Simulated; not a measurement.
## Rb_K (−1) in a 24-atom cell of KS (P-62m)

One charge state (−1) of a substitutional impurity in KS (P-62m), run in a cell of 24 host atoms with 1 K taken out and 1 Rb put in.

Main program and level: unnamed code; plane-wave PAW DFT, PBEsol; relaxation and single points of a defect supercell at fixed charge in a uniform background.

## Step 1: The structure

The cell holds 24 atoms: 11 K, 1 Rb and 12 S. Cell: a = 10.210 Å, b = 10.210 Å, c = 8.463 Å, α = 65.5°, β = 65.5°, γ = 91.8°. It derives from KS (space group P-62m). Nearest the centre at fractional (0.345, 0.655, 0.655): Rb11 at 0.00 Å, S15 at 3.12 Å, S19 at 3.12 Å, S17 at 3.12 Å, S13 at 3.12 Å, S24 at 3.18 Å, S21 at 3.18 Å, K5 at 4.02 Å. The cell carries charge −1.

Screening for the image-charge correction: ε∞ = (2.94, 2.94, 3.85), ε0 = (5.17, 5.17, 7.31), computed on the host (DFPT, PBEsol).

The cell's shortest repeat is 8.5 Å.

The total moment is held at 1 μB.

## Step 2: Relaxation, PBEsol

Random displacements of about 0.05 Å break the site symmetry at the start, so that the relaxation can reach a distorted minimum if there is one. Forces are taken at the zone centre alone. The cell holds 1 electron more than the neutral one, with a uniform background that keeps it neutral on the whole. The electron count is odd, so at least one spin is unpaired; this run locks the moment at 1 μB.

Contents of qm1_M1.relax/input.yaml:

```yaml
crystal:
  lattice:
    - [-4.23166888, 7.32946544, 5.71091014]
    - [8.46333771, 3.0e-08, 5.71091014]
    - [4.23166883, 7.32946547, 0.0]
  atoms:
    - { symbol: K, position: [0.07219077, 0.42780923, 0.57219077] }
    - { symbol: K, position: [0.57219077, 0.92780923, 0.07219077] }
    - { symbol: K, position: [0.25, 0.25, 0.10561846] }
    - { symbol: K, position: [0.75, 0.75, 0.60561846] }
    - { symbol: K, position: [0.42780923, 0.07219077, 0.57219077] }
    - { symbol: K, position: [0.92780923, 0.57219077, 0.07219077] }
    - { symbol: K, position: [0.15481767, 0.84518233, 0.15481767] }
    - { symbol: K, position: [0.65481767, 0.34518233, 0.65481767] }
    - { symbol: K, position: [0.0, 0.0, 0.69036467] }
    - { symbol: K, position: [0.5, 0.5, 0.19036467] }
    - { symbol: K, position: [0.34518233, 0.65481767, 0.65481767] }
    - { symbol: K, position: [0.84518233, 0.15481767, 0.15481767] }
    - { symbol: S, position: [0.42687312, 0.76020646, 0.90646021] }
    - { symbol: S, position: [0.92687312, 0.26020646, 0.40646021] }
    - { symbol: S, position: [0.23979354, 0.57312688, 0.09353979] }
    - { symbol: S, position: [0.73979354, 0.07312688, 0.59353979] }
    - { symbol: S, position: [0.07312688, 0.73979354, 0.59353979] }
    - { symbol: S, position: [0.57312688, 0.23979354, 0.09353979] }
    - { symbol: S, position: [0.26020646, 0.92687312, 0.40646021] }
    - { symbol: S, position: [0.76020646, 0.42687312, 0.90646021] }
    - { symbol: S, position: [0.3429321, 0.3429321, 0.6570679] }
    - { symbol: S, position: [0.8429321, 0.8429321, 0.1570679] }
    - { symbol: S, position: [0.1570679, 0.1570679, 0.8429321] }
    - { symbol: S, position: [0.6570679, 0.6570679, 0.3429321] }
  supercell: [1, 1, 1]
  defects: [{ substitution: { at: 10, symbol: Rb } }]
total_charge: -1
basis:
  ecutwfc: 420
  xc_grid: 2
hamiltonian:
  xc: pbesol
  pseudopotentials: { kind: paw, paw: { folder: soft_1 }, xc_functional: pbe }
kpoints:
  mp_grid: { grid: [1, 1, 1] }
magnetization:
  spin_polarized: true
  initial_magnetization: 1
  spin_locking: { lock_magnetization: hard }
scf:
  occupations: { method: fixed }
  max_iter: 80
output:
  forces: true
  charged_corrections: { epsilon: [2.94, 2.94, 3.85], static_epsilon: [5.17, 5.17, 7.31] }
relax:
  f_tol: 0.02
  max_steps: 80
  random_displacement: { amplitude: 0.05, seed: 4151 }
checkpoint:
  write: "../qm1_M1.relax.run"
  compress: false
  write_wavefunctions: true
  write_every: 100000
```

Run with:

```
$ dft run input.yaml --threads 4 --pin off --max-ram 15073MiB --backend cpu --events-out ev --progress --plain --runs-dir out
```

Numbers of over 12 decimals in the logs are rounded to 6 here.

Log:

```text
[... repeated set-up lines and file paths are left out, and long positions are rounded to six places ...]
Engine: dft, aarch64-unknown-linux-gnu
Pseudopotentials: kind: paw
Pseudopotential: K, paw, valence charge 9, recommended cutoff 420 eV (normal), soft_1/K.paw
Pseudopotential: Rb, paw, valence charge 9, recommended cutoff 420 eV (normal), soft_1/Rb.paw
Pseudopotential: S, paw, valence charge 6, recommended cutoff 420 eV (normal), soft_1/S.paw
Functional definition: PBEsol
  exchange = pbesol_x
  correlation = pbesol_c
Crystal: 24 atoms, lattice volume = 708.515 Å³
Basis set: ecut = 420 eV, 13781 PW (Γ), exchange–correlation on 144×144×120 points (8 copies of the dense FFT grid, shifted against one another)
Bands: 115, of which v1, the nominal top of the filled ones, is band 91 counted from 1 (90 counted from 0)
Symmetry: 1 space group operations
k-points: 1
Non-local potential: K, projectors of the file, l = 0: 3, l = 1: 2, l = 2: 2
Non-local potential: Rb, projectors of the file, l = 0: 3, l = 1: 2, l = 2: 2
Non-local potential: S, projectors of the file, l = 0: 2, l = 1: 2, l = 2: 1
PAW form: soft (Blöchl's): semilocal exchange-correlation on the pseudo side does not see the compensation charge
PAW frozen core: K, regenerated for the run's functional, and the local potential with it (the file was generated under x = pbe(κ = 0.804, μ = 0.219515), c = pbe(β = 0.066725))
PAW frozen core: Rb, regenerated for the run's functional, and the local potential with it (the file was generated under x = pbe(κ = 0.804, μ = 0.219515), c = pbe(β = 0.066725))
PAW frozen core: S, regenerated for the run's functional, and the local potential with it (the file was generated under x = pbe(κ = 0.804, μ = 0.219515), c = pbe(β = 0.066725))
PAW one-centre angular grid: K, 110 points (default); XC on 64 Gauss nodes
PAW one-centre angular grid: Rb, 110 points (default); XC on 64 Gauss nodes
PAW one-centre angular grid: S, 110 points (default); XC on 64 Gauss nodes
Initial density: superposition of atomic densities (chi_scale 0.1, normalization cell, long waves kept (reshape's long-wave potential 0.01 eV rms))
Starting moments: Σ|m| = 1 μB on 24 of 24 sites
Initial wavefunctions: pseudopotential atomic-orbital guess
Functional: x = pbesol(κ = 0.804, μ = 0.123457), c = pbesol(β = 0.046)
SCF iter   1: F=—  HF=-30533.053710 eV  |F-HF|=—  |Δ(HF+E_count)|=         —  Δρ=1.87e-2 (↑1.79e-2 ↓1.87e-2)  dr2=1.44e1  dr2_m=1.17e-2  M=1.000 μB ∫|m|=1.003 μB  β_m=0.30  ethr=3.10e-3  ⟨swp⟩=5.0  Hψ=844  notcnv=0  defer=42
preconditioner: auto → Resta (q_TF=auto, 2.173 Å⁻¹)  ε∞=2.8  [insulator: Δε(μ)=0.063 eV  Ē_g=12.871 eV  n_scr=120 (ndim 8)  ℏωp=17.5 eV  f_vac=0.000  ε∞_Penn≈2.8]
spin=Collinear: Resta preconditioning applied to the charge; magnetization (m = ρ↑ − ρ↓) channel mixes plain (no charge-response kernel on spin).
SCF iter   2: F=—  HF=-30530.032667 eV  |F-HF|=—  |Δ(HF+E_count)|=    3.02e0  Δρ=1.18e-2 (↑1.07e-2 ↓1.18e-2)  dr2=5.01e0  dr2_m=5.07e-2  M=1.000 μB ∫|m|=1.019 μB  β_m=0.47  ethr=3.10e-3  ⟨swp⟩=3.0  Hψ=319  notcnv=0  defer=42
SCF iter   3: F=—  HF=-30529.188114 eV  |F-HF|=—  |Δ(HF+E_count)|=   8.45e-1  Δρ=8.60e-3 (↑8.60e-3 ↓4.51e-3)  dr2=2.79e0  dr2_m=8.57e-2  M=1.000 μB ∫|m|=1.118 μB  β_m=0.43  ethr=2.77e-3  ⟨swp⟩=3.0  Hψ=289  notcnv=0  defer=44
SCF iter   4: F=—  HF=-30528.777192 eV  |F-HF|=—  |Δ(HF+E_count)|=   4.11e-1  Δρ=5.37e-3 (↑5.37e-3 ↓2.73e-3)  dr2=1.04e0  dr2_m=3.79e-2  M=1.000 μB ∫|m|=1.108 μB  β_m=0.71  ethr=1.54e-3  ⟨swp⟩=2.5  Hψ=250  notcnv=0  defer=45
SCF iter   5: F=—  HF=-30528.846539 eV  |F-HF|=—  |Δ(HF+E_count)|=   6.93e-2  Δρ=5.55e-3 (↑5.55e-3 ↓1.14e-3)  dr2=1.06e0  dr2_m=4.72e-2  M=1.000 μB ∫|m|=1.139 μB  β_m=0.63  ethr=5.75e-4  ⟨swp⟩=3.0  Hψ=272  notcnv=0  defer=45
SCF iter   6: F=—  HF=-30528.788646 eV  |F-HF|=—  |Δ(HF+E_count)|=   5.79e-2  Δρ=4.69e-3 (↑4.69e-3 ↓4.86e-4)  dr2=7.77e-1  dr2_m=3.62e-2  M=1.000 μB ∫|m|=1.114 μB  β_m=0.81  ethr=5.75e-4  ⟨swp⟩=1.0  Hψ=246  notcnv=0  defer=45
SCF iter   7: F=—  HF=-30528.761092 eV  |F-HF|=—  |Δ(HF+E_count)|=   2.76e-2  Δρ=4.58e-3 (↑4.58e-3 ↓3.33e-4)  dr2=7.51e-1  dr2_m=3.41e-2  M=1.000 μB ∫|m|=1.102 μB  β_m=0.59  ethr=4.29e-4  ⟨swp⟩=2.0  Hψ=195  notcnv=0  defer=45
SCF iter   8: F=—  HF=-30528.743759 eV  |F-HF|=—  |Δ(HF+E_count)|=   1.73e-2  Δρ=3.82e-3 (↑3.82e-3 ↓2.59e-4)  dr2=5.18e-1  dr2_m=2.37e-2  M=1.000 μB ∫|m|=1.093 μB  β_m=0.80  ethr=4.15e-4  ⟨swp⟩=1.0  Hψ=221  notcnv=0  defer=38
SCF iter   9: F=—  HF=-30528.769375 eV  |F-HF|=—  |Δ(HF+E_count)|=   2.56e-2  Δρ=4.25e-3 (↑4.25e-3 ↓1.67e-4)  dr2=6.54e-1  dr2_m=2.92e-2  M=1.000 μB ∫|m|=1.112 μB  β_m=0.66  ethr=2.86e-4  ⟨swp⟩=1.0  Hψ=192  notcnv=0  defer=39
SCF iter  10: F=—  HF=-30528.751601 eV  |F-HF|=—  |Δ(HF+E_count)|=   1.78e-2  Δρ=3.99e-3 (↑3.99e-3 ↓1.02e-4)  dr2=5.68e-1  dr2_m=2.62e-2  M=1.000 μB ∫|m|=1.113 μB  β_m=0.83  ethr=2.86e-4  ⟨swp⟩=1.0  Hψ=217  notcnv=0  defer=38
SCF iter  11: F=—  HF=-30528.755934 eV  |F-HF|=—  |Δ(HF+E_count)|=   4.33e-3  Δρ=3.92e-3 (↑3.92e-3 ↓7.68e-5)  dr2=5.61e-1  dr2_m=2.50e-2  M=1.000 μB ∫|m|=1.116 μB  β_m=0.79  ethr=2.86e-4  ⟨swp⟩=1.0  Hψ=192  notcnv=0  defer=38
SCF iter  12: F=—  HF=-30528.744220 eV  |F-HF|=—  |Δ(HF+E_count)|=   1.17e-2  Δρ=2.84e-3 (↑2.84e-3 ↓6.43e-5)  dr2=2.89e-1  dr2_m=1.32e-2  M=1.000 μB ∫|m|=1.097 μB  β_m=0.49  ethr=2.86e-4  ⟨swp⟩=1.0  Hψ=221  notcnv=0  defer=38
SCF iter  13: F=—  HF=-30528.744540 eV  |F-HF|=—  |Δ(HF+E_count)|=   3.20e-4  Δρ=3.13e-3 (↑3.13e-3 ↓3.06e-5)  dr2=3.58e-1  dr2_m=1.59e-2  M=1.000 μB ∫|m|=1.101 μB  β_m=0.32  ethr=1.60e-4  ⟨swp⟩=1.5  Hψ=193  notcnv=0  defer=38
SCF iter  14: F=-30528.640485 eV  HF=-30528.744422 eV  |F-HF|=1.04e-1  |Δ(HF+E_count)|=   1.18e-4  Δρ=1.89e-3 (↑1.89e-3 ↓2.75e-5)  dr2=1.31e-1  dr2_m=5.80e-3  M=1.000 μB ∫|m|=1.091 μB  β_m=0.06  ethr=1.60e-4  ⟨swp⟩=1.0  Hψ=192  notcnv=0  defer=38
SCF iter  15: F=-30528.322399 eV  HF=-30528.749977 eV  |F-HF|=4.28e-1  |Δ(HF+E_count)|=   5.56e-3  Δρ=3.86e-3 (↑3.86e-3 ↓3.14e-5)  dr2=5.41e-1  dr2_m=2.43e-2  M=1.000 μB ∫|m|=1.114 μB  β_m=0.20  ethr=7.21e-5  ⟨swp⟩=1.5  Hψ=193  notcnv=0  defer=38  recentre
SCF iter  16: F=-30528.728684 eV  HF=-30528.744170 eV  |F-HF|=1.55e-2  |Δ(HF+E_count)|=   5.81e-3  Δρ=7.86e-4 (↑7.86e-4 ↓2.59e-5)  dr2=1.99e-2  dr2_m=1.02e-3  M=1.000 μB ∫|m|=1.087 μB  β_m=0.17  ethr=7.21e-5  ⟨swp⟩=1.0  Hψ=192  notcnv=0  defer=38
SCF iter  17: F=-30528.586325 eV  HF=-30528.744276 eV  |F-HF|=1.58e-1  |Δ(HF+E_count)|=   1.06e-4  Δρ=2.35e-3 (↑2.35e-3 ↓1.68e-5)  dr2=1.99e-1  dr2_m=8.97e-3  M=1.000 μB ∫|m|=1.093 μB  β_m=0.17  ethr=1.10e-5  ⟨swp⟩=2.0  Hψ=225  notcnv=0  defer=38  recentre
[...]
SCF iter   1: F=—  HF=-30529.158110 eV  |F-HF|=—  |Δ(HF+E_count)|=         —  Δρ=1.42e-4 (↑1.27e-4 ↓1.42e-4)  dr2=4.77e-4  dr2_m=2.69e-6  M=1.000 μB ∫|m|=1.093 μB  β_m=0.30  ethr=3.00e-6  ⟨swp⟩=5.0  Hψ=483  notcnv=0  defer=45
SCF iter   2: F=—  HF=-30529.158004 eV  |F-HF|=—  |Δ(HF+E_count)|=   1.06e-4  Δρ=9.50e-5 (↑8.47e-5 ↓9.50e-5)  dr2=1.88e-4  dr2_m=1.53e-6  M=1.000 μB ∫|m|=1.093 μB  β_m=0.55  ethr=2.63e-7  ⟨swp⟩=2.0  Hψ=272  notcnv=0  defer=44
SCF iter   3: F=—  HF=-30529.157965 eV  |F-HF|=—  |Δ(HF+E_count)|=   3.95e-5  Δρ=1.94e-5 (↑1.69e-5 ↓1.94e-5)  dr2=9.09e-6  dr2_m=1.71e-7  M=1.000 μB ∫|m|=1.093 μB  β_m=0.64  ethr=1.04e-7  ⟨swp⟩=2.0  Hψ=340  notcnv=0  defer=39
SCF iter   4: F=—  HF=-30529.158824 eV  |F-HF|=—  |Δ(HF+E_count)|=   8.60e-4  Δρ=5.73e-6 (↑5.12e-6 ↓5.73e-6)  dr2=9.43e-7  dr2_m=2.02e-8  M=1.000 μB ∫|m|=1.093 μB  β_m=0.71  ethr=5.02e-9  ⟨swp⟩=2.0  Hψ=301  notcnv=0  defer=37
SCF iter   5: F=—  HF=-30529.158825 eV  |F-HF|=—  |Δ(HF+E_count)|=   4.32e-7  Δρ=1.86e-6 (↑1.86e-6 ↓1.75e-6)  dr2=1.10e-7  dr2_m=7.47e-10  M=1.000 μB ∫|m|=1.093 μB  β_m=0.78  ethr=5.21e-10  ⟨swp⟩=2.0  Hψ=310  notcnv=0  defer=37
iter 6 did not close the SCF: its close was put off for a magnetic moment that had not settled (scf_convergence_deferred on its scf_iter line)
SCF iter   6: F=-30529.158825 eV  HF=-30529.158825 eV  |F-HF|=1.02e-10  |Δ(HF+E_count)|=   5.98e-8  Δρ=8.45e-7 (↑7.19e-7 ↓8.45e-7)  dr2=3.29e-8  dr2_m=2.43e-10  M=1.000 μB ∫|m|=1.093 μB  β_m=0.79  ethr=5.52e-11  ⟨swp⟩=4.0  Hψ=640  notcnv=0
SCF iter   7: F=-30529.158825 eV  HF=-30529.158825 eV  |F-HF|=1.62e-9  |Δ(HF+E_count)|=   1.51e-8  Δρ=2.05e-7 (↑1.94e-7 ↓2.05e-7)  dr2=1.85e-9  dr2_m=8.87e-12  M=1.000 μB ∫|m|=1.093 μB  ethr=1.82e-11  ⟨swp⟩=2.0  Hψ=557  notcnv=0
SCF 13 converged in 7 iterations: F = -30529.158825 eV  dr2 = 1.85e-9
relax step  13: F+E_penalty+E_count = -30529.15882477 eV  Δ(F+E_penalty+E_count) = -4.936e-4 eV  max|allowed force component| = 1.943e-2 eV/Å  Δτ_max = 0.0075 Å  (7 SCF iters, accepted)
NSCF: frozen V_eff on 1 k-points
the band table was solved once a step of the walk had ended and its energy, with any forces and stress, was formed, with the checks that follow a solve (1387 applications of the Hamiltonian). They found nothing against the state; [...]
SCF converged after 7 iterations
Stability checked in part: among states of this total moment the steps that led to this state did not find it unstable. No probe was made; neither looks for a lower state of another moment (fixed_total_moment; see scf.lower_state_search)
Magnetization: 1.0000 μB (91.0000 up, 90.0000 down)
Absolute magnetization: 1.0927 μB (∫|ρ↑−ρ↓|, with the PAW one-centre terms)
Spin contamination: 0.0016 ħ² per cell (⟨S²⟩ above its minimum at these occupations)
Per-site moments (μB) at R_I (Å): [(0.00531678, 1.284210), (0.00526422, 1.283914), (0.0050184, 1.297625), [... 21 left out ...]
Free energy (F): -30529.158825 eV
Harris-Foulkes:  -30529.158825 eV  (|F-HF|=1.62e-9)
Internal energy: -30529.158825 eV  (E = F + TS)
E sigma→0 (E₀):  -30529.158825 eV
Fermi energy:    4.611671 (↑ 4.611671, ↓ 3.882303) eV
--- Per-component energies (eV) ---
  E_band       = -1317.055482
  E_kinetic    = 4268.719020
  E_local      = -8759.520160  (includes V_loc(G=0)·N_el)
  E_nonlocal   = 755.204328
  E_hartree    = 2924.148309
  E_xc         = -2663.245548
  E_vxc        = -2942.730366  (∫ρ·V_xc dr)
  E_paw        = -18063.414244  (= ΣΔE_a)
  E_vpaw       = -487.024565  (= ΣTr[D̂ρ^β])
  E_aug_tail   = -0.000067  (compensation charges beyond the density's cutoff)
  E_ewald      = -8993.104265
  E_core_change = 2.053802  (= ΣΔE_core)
  E_smearing   = -0.000000  (= −TS)
  E_closure    = -0.000000  (closes the sum)
  E_deformation_potential = -10.784878  (in the stress; not in F)
  Σ components = -30529.158825   (vs F -30529.158825, Δ=0.00e0)
--- Forces (eV/Å), atoms counted from 1 ---
  atom   1  K     -0.00080051    -0.00214011     0.00179015
  atom   2  K     -0.00159286    -0.00135775    -0.00208897
  atom   3  K      0.00016886    -0.00090727     0.00027242
  atom   4  K      0.00174845    -0.00020743    -0.00112745
  atom   5  K     -0.00049441     0.00149679     0.00078735
  atom   6  K      0.00046393     0.00177947    -0.00123010
  atom   7  K      0.00020670    -0.00289460    -0.00088538
  atom   8  K     -0.00199198    -0.00089174    -0.00048688
  atom   9  K      0.00290877     0.00089766     0.00086830
  atom  10  K      0.00506995    -0.00017832    -0.00060736
  atom  11  Rb    -0.00022884     0.00326841     0.00042614
  atom  12  K     -0.00065381     0.00149597     0.00006411
  atom  13  S     -0.00079569     0.00139201     0.00678508
  atom  14  S     -0.00187924    -0.00074186     0.00904639
  atom  15  S      0.00110202     0.00137439    -0.00726235
  atom  16  S      0.00204405    -0.00068857    -0.00796534
  atom  17  S     -0.00125500    -0.00144335    -0.00534025
  atom  18  S     -0.00050012    -0.00179285     0.01058787
  atom  19  S     -0.00119880    -0.00045653     0.00655177
  atom  20  S      0.00154125     0.00020037    -0.00979620
  atom  21  S     -0.00638885     0.00209604     0.01764123
  atom  22  S      0.00106757     0.00148774     0.01070341
  atom  23  S      0.00364773    -0.00119674    -0.01942777
  atom  24  S     -0.00220093    -0.00059432    -0.00930041
  max |Σ_I F_I| component: 1.18e-5 eV/Å
--- Charged-cell corrections in eV (Makov–Payne, q = -1.000 e, ε = [5.170, 5.170, 7.310]) ---
  F (periodic)     = -30529.158825  (uncorrected; the corrections below are reported, never added to it)
  E_corr1          = +0.400835  (monopole, q²α_M/2ε̄L, of the cell on which ε is isotropic)
  F Makov-Payne    = -30528.757990  (F + E_corr1; no measured alignment; for a localised charge, not one spread in a band: unchecked)
  no potential alignment in this run, which stands beside a crystal: run the host's input off dft write-host-input, and read the two finished runs by dft place-levels (neither reads a slab, a wire or a sheet, whose cell leaves a vacuum)
--- Band table (eV) ---
  k-point 0 ↑: bands = ["-25.6756", "-25.6743", "-25.6672", "-25.6655", [... 107 left out ...] "9.0407", "9.2195", "9.2467", "9.7123"]
  k-point 0 ↓: bands = ["-25.6723", "-25.6710", "-25.6638", "-25.6620", [... 107 left out ...] "9.0829", "9.2255", "9.2585", "9.7136"]
--- Relaxed structure (13 steps of the walk, 13 accepted, 0 SCFs on fresh bases) ---
  F+E_penalty+E_count = -30529.15882477 eV   max|allowed force component| = 1.943e-2 eV/Å
  atoms:
    - { symbol: K, position: [0.071098, 0.426642, 0.568664] }
    - { symbol: K, position: [0.573584, 0.929224, 0.066244] }
    - { symbol: K, position: [0.245171, 0.253684, 0.109761] }
    - { symbol: K, position: [0.746787, 0.754994, 0.608090] }
    - { symbol: K, position: [0.429315, 0.067310, 0.578156] }
    - { symbol: K, position: [0.933193, 0.570865, 0.074349] }
    - { symbol: K, position: [0.159177, 0.841206, 0.151477] }
    - { symbol: K, position: [0.659682, 0.340396, 0.651400] }
    - { symbol: K, position: [-0.007328, 0.007443, 0.685403] }
    - { symbol: K, position: [0.497803, 0.502694, 0.187347] }
    - { symbol: Rb, position: [0.345521, 0.655023, 0.661987] }
    - { symbol: K, position: [0.844684, 0.155559, 0.166223] }
    - { symbol: S, position: [0.438719, 0.770938, 0.903449] }
    - { symbol: S, position: [0.937313, 0.273597, 0.394543] }
    - { symbol: S, position: [0.229593, 0.561781, 0.112581] }
    - { symbol: S, position: [0.726524, 0.062673, 0.605310] }
    - { symbol: S, position: [0.068490, 0.745975, 0.591106] }
    - { symbol: S, position: [0.574489, 0.239717, 0.093672] }
    - { symbol: S, position: [0.254191, 0.931794, 0.405302] }
    - { symbol: S, position: [0.760504, 0.425621, 0.907496] }
    - { symbol: S, position: [0.341805, 0.337272, 0.659609] }
    - { symbol: S, position: [0.845671, 0.845234, 0.154532] }
    - { symbol: S, position: [0.155168, 0.154571, 0.845254] }
    - { symbol: S, position: [0.663327, 0.658153, 0.338336] }
```

It took 77 s on 4 threads of Arm Neoverse V1, shared host; peak memory 0.89 GiB; 4.9 min of CPU time.

The steps of the relaxation:

```tsv
step	energy less that of the first step (eV)	largest force component (eV/Å)
1	0.0000	1.1564
2	-0.1526	0.3154
3	-0.1826	0.1314
4	-0.1864	0.0689
5	-0.1870	0.0393
6	-0.1884	0.0859
7	-0.1939	0.1853
8	-0.2190	0.4077
9	-0.3229	0.6453
10	-0.3703	0.6901
11	-0.3990	0.4288
12	-0.4145	0.0630
13	-0.4150	0.0194
```

The atoms that moved most (Å, from the sites as typed, ahead of the random displacement, the mean shift of all atoms taken out):

```tsv
atom	dx	dy	dz	length
S13	0.019	0.060	0.127	0.142
S15	0.019	0.060	-0.125	0.140
S16	0.009	-0.015	-0.137	0.138
S14	0.010	-0.015	0.134	0.136
K9	0.064	-0.095	-0.001	0.114
K12	0.048	0.075	0.000	0.089
K8	-0.084	0.006	-0.001	0.085
S19	0.053	-0.057	-0.008	0.078
```

The relaxed structure:

```xyz
24
Lattice="-4.2317 7.3295 5.7109 8.4633 0.0000 5.7109 4.2317 7.3295 0.0000" Properties=species:S:1:pos:R:3 pbc="T T T"
K     5.7163    4.6891    2.8425
K     5.7174    4.6896    8.5824
K     1.5740    2.6015    2.8489
K     5.8028    9.9305    8.5765
K     1.1995    7.3842    2.8362
K     1.1971    7.3847    8.5895
K     7.0868    2.2769    5.7131
K     2.8458    9.6095    5.7114
K     2.9944    4.9699    0.0007
K     2.9407    5.0218    5.7137
Rb    6.8829    7.3845    5.7140
K    -1.5545    7.4094    5.7123
S     8.4913    9.8374    6.9082
S     0.0187    9.7618    6.9154
S     4.2594    2.5079    4.5195
S     0.0175    9.7616    4.5070
S     8.5250    4.8345    4.6513
S    -0.0058    4.8973    4.6499
S     8.5255    4.8337    6.7731
S     4.2242   12.2255    6.7739
S     4.1993    7.3398    3.8781
S     4.2288    7.3310    9.6566
S     4.2284    7.3326    1.7689
S     4.1949    7.3417    7.5469
```

The largest force component ends at 0.0194 eV/Å, within the tolerance of 0.02 eV/Å. The energy fell by 0.41 eV, counted from the randomly displaced start.

Neighbours of Rb11 at the end:

```tsv
atom	distance (Å)
S13	3.167
S15	3.167
S19	3.213
S17	3.214
S21	3.252
S24	3.254
K6	3.969
K5	3.969
K4	3.980
K3	3.982
```

(Part 1 of 2 ends here.)

[Logs are printed without paths, hosts, clocks, repeated set-up lines and the standing remarks that a program may print on its own settings, such as how far it seeks lower states.]

[Hosts, paths, dates, database ids (printed as entryN), source tags and the programs' standing remarks are cut or masked in the printed files.]

[A defect's name tells the site on which it was built; relaxed atoms can leave that site.]

[For some hosts the program warned that the k-mesh of the response run may be too coarse for force constants and the static dielectric constant; such warnings are not shown here.]
